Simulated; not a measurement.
# Elastic response of glassy 73SiO2-11CaO-11MgO-5SnO2 (mol %) (122 atoms): runs compared

How stiff is glassy 73SiO2-11CaO-11MgO-5SnO2 (mol %) (122 atoms), and how do its levels respond to strain?

Computed with an electronic-structure code: Kohn-Sham DFT, LDA, PAW (set soft_2), plane waves.

## 1. The cell as built

The cell holds 122 atoms: 32 Si, 5 Ca, 5 Mg, 2 Sn and 78 O. Cell: a = 11.792 Å, b = 11.792 Å, c = 11.792 Å, α = 90.0°, β = 90.0°, γ = 90.0°. 122 atoms (32 Si, 5 Ca, 5 Mg, 2 Sn, 78 O) placed at random at 2.56 g/cm³, melted at 4000 K for 10 ps at fixed volume with the Morse and Coulomb pair potential with partial charges (Pedone, Malavasi, Menziani, Cormack and Segre, J. Phys. Chem. B 110, 11780 (2006)). Quenched from 4000 K to 300 K at 50 K/ps and fixed volume, held 10 ps at zero pressure.

Limits known from the start: The quench rate of 50 K/ps far exceeds what a furnace or splat quench reaches, so expect more defects and frozen-in strain than in a real sample. The network of bonds at the start is that of the classical potential that made the cell, and needn't be the one that DFT or experiment would give. The Brillouin zone is sampled at Γ only.

## 2. The reference run

The reference is a single point at the end of the relaxation.

Every strained cell starts from the geometry of this run, and its atoms are relaxed with the cell held.

Its input, with most atom lines left out:

```yaml
crystal:
  lattice:
    - [11.91598, -0.11328, 0.00207]
    - [-0.11328, 11.5059, 0.02599]
    - [0.00207, 0.02599, 11.39846]
  atoms:
    - { symbol: Si, position: [0.32271, 0.51474, 0.60612] }
    - { symbol: Si, position: [0.04578, 0.68381, 0.46271] }
    - { symbol: Si, position: [0.47354, 0.95715, 0.71916] }
    - { symbol: Si, position: [0.21501, 0.38759, 0.91979] }
    - { symbol: Si, position: [0.79336, 0.33254, 0.38591] }
    - { symbol: Si, position: [0.2984, 0.54325, 0.19147] }
    - { symbol: Si, position: [0.39917, 0.21438, 0.28791] }
    [... atom lines 8 to 122 left out ...]
kpoints:
  mp_grid: { grid: [1, 1, 1] }
hamiltonian:
  xc: lda
scf:
  occupations: { method: gaussian, width: 0.025 }
output:
  forces: true
  stress: true
  populations: true
  dos:
    method: { smearing: { sigma: 0.1 } }
    de: 0.1
    projected: { site_lists: { Ca: [Ca], Mg: [Mg], O: [O], Si: [Si], Sn: [Sn] } }
  eigenvalues: true
  write_density: true
  write_potential: true
  volumetric_format: npy
```

```
free energy per atom   : -762.7668 eV/atom
r.m.s. force component : 0.00667 eV/Å
pressure               : 0.02331 GPa
```

Filled and empty levels are parted by 3.87 eV (at Γ alone); a local or semilocal functional tends to put such gaps too low. In a disordered cell it changes from sample to sample, and tail or defect levels can set it.

## 3. The runs

Each row is one run, on 4 threads of AMD EPYC 9R45, shared host. The free energy is the program's total, comparable only between runs with the same functional, potentials and atoms.

```tsv
run	atoms	outcome	ionic steps, all passes	free energy (eV)	time	host memory (GiB)
Single point at the start	122	converged	-	-93047.211	8.7 s	2.3
Cell and atoms relaxed	122	converged	19	-93057.552	2.6 min	2.4
Single point at the relaxed geometry	122	converged	-	-93057.552	14 s	2.3
Volume -3 %	122	converged	15	-93057.431	2 min	2.3
Volume +3 %	122	converged	9	-93057.335	75 s	2.4
Volume -6 %	122	converged	14	-93056.846	98 s	2.2
Volume +6 %	122	converged	17	-93056.769	2.2 min	2.4
Volume -10 %	122	converged	12	-93055.079	83 s	2.2
Stretched by 1 % along x	122	converged	6	-93057.509	43 s	2.3
Compressed by 1 % along x	122	converged	27	-93057.619	3.6 min	2.3
Sheared by 2 % in xy	122	converged	9	-93057.487	82 s	2.3
```

In some runs the program notes that the SCF threshold is loose for the stress.

## 4. Pressure against volume

Atoms are relaxed at each volume, in the scaled cell.

```tsv
volume change (%)	volume (Å³/atom)	energy change (meV/atom)	pressure (GPa)	largest move on relaxing (Å)	bonds	gap (eV)
-10	11.528	20.27	6.25	0.69	202	4.08
-6	12.040	5.79	2.96	0.56	201	4.03
-3	12.424	0.99	1.33	0.48	196	3.98
+0	12.808	0.00	0.02	-	193	3.87
+3	13.193	1.78	-1.53	0.22	193	3.78
+6	13.577	6.42	-2.60	0.68	195	3.74
```

## 5. Uniaxial strain and shear

Stress (GPa, compression positive) less that of the relaxed cell, atoms relaxed:

```tsv
strain	xx	yy	zz	xy	energy change (meV/atom)
stretched by 1 % along x	-1.023	-0.355	-0.381	-0.086	0.35
compressed by 1 % along x	0.810	-0.301	0.696	-0.103	-0.55
sheared by 2 % in xy	-0.154	-0.360	-0.188	-0.761	0.53
```

## 6. Findings

The bulk modulus, from the slope of pressure against ln V over the three points nearest the relaxed volume, is 47.7 GPa; between neighbouring points the slope runs 76, 52, 43, 53 and 37 GPa from the smallest volume up, without a steady fall, so no pressure derivative is given. The count of bonds runs from 193 to 202 over the series, so at some points contacts cross the cutoffs. At -10 %, -6 % and +6 % some atom moved by over 0.5 Å on relaxing, so those points may sit in another local minimum. The curvature of the energy over the same three points gives 38.5 GPa instead, so stress and energy disagree and the modulus is uncertain by that much. The gap goes from 4.08 eV at the smallest volume to 3.74 eV at the largest, -2.3 eV per unit of ln V by a straight line, on the run's k-points. Stretch and compression disagree (xx stress changes of -1.02 and 0.81 GPa), so C11 is only a mean of unlike responses. The cell compressed by 1 % along x ends below the relaxed cell in energy, so the reference wasn't the lowest nearby minimum and the moduli are doubtful. In the Cartesian axes of the cell, finite differences give C11 = 91.6, C12 = 2.73, C13 = 53.8 and C66 = 38.0 GPa (the shear of 2 % is the engineering strain, εxy = 0.01).

**Limits.** Strains are finite and relaxations stop at the force tolerance of the input, which can leave moduli too stiff; they are those of a static cell at zero temperature. Volumes are changed with the cell's shape held, so in an anisotropic solid the modulus lies over the one under free hydrostatic load. The program notes that the SCF threshold of the relaxations is loose for the stress.

The DFT runs together took 17 min of wall time.

[Logs are printed without paths, hosts, clocks, repeated set-up lines and the standing remarks that a program may print on its own settings, such as how far it seeks lower states.]

[Hosts, paths, dates, database ids (printed as entryN), source tags and the programs' standing remarks are cut or masked in the printed files.]
